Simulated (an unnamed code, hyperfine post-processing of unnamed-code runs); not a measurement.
# From spin density to shift: 7Li in LiMnO2

A spin-polarised calculation (DFT, PBEsol+U, plane-wave PAW, default files (PAW set soft_2), collinear spin, scalar-relativistic; the unnamed code) with all Mn moments parallel (S = 2 each) puts a spin density ρ↑ − ρ↓ of 0.0138 e/Å³, counted along the moments, at one Li nucleus (12 Mn through links of 87 to 92° (12) and 175° (6)). Take g = 2, spin-only moments and Θ = 0 K (a pure Curie law); γ/2π of 7Li is 16.5483 MHz/T.

**Task.** Find the contact field, the hyperfine constant and the contact shift at 298 K and 400 K, supposing that the crystal is a paramagnet with these local moments at both.

1. A spin density ρ_s carries a moment density μB ρ_s, and the contact field is B_c = (2μ₀/3) μB ρ_s. For 1 e/Å³ that is 7.769 T, so B_c = 0.1072 T.

2. With H = A S·I summed over the ions, A = γB_c/(2πS) = 16.5483 × 0.1072 / 2 = 0.887 MHz.

3. In a field B0 the paramagnet reaches only a fraction of saturation, M/M_sat = g μB (S + 1) B0 / [3 k_B (T − Θ)]. At 298 K this is 4.5081e-03 per tesla, or 3.18 % at 7.05 T.

4. The shift is that fraction of B_c over B0, so B0 drops out: δ = 0.1072 × 4.5081e-03 × 10⁶ = 483 ppm at 298 K.

5. At 400 K it scales by (298 − Θ)/(400 − Θ) = 0.745, to 360 ppm.

6. The sign says that the spin at the nucleus is parallel to the Mn moments, as where half-filled orbitals delocalise onto the site. Over this level and the 2 others of the session's ladder with the same moment and an open gap (any hybrids aside), the field runs from 0.0818 to 0.207 T. Spin flips in this cell gave a rough Θ of -341 K, not relied on, which would scale the first shift by 0.47. Orbital and pseudocontact parts are not included.

Run time: 14 s on 4 threads of Arm Neoverse V2, shared host (unnamed code, SCF and fields at the nuclei, PBEsol+U, spin-polarised, LiMnO2, 8 atoms, k-mesh 5×9×5, cutoff 420 eV).

[Hosts, paths, dates, database ids (printed as entryN), source tags and the programs' standing remarks are cut or masked in the printed files.]
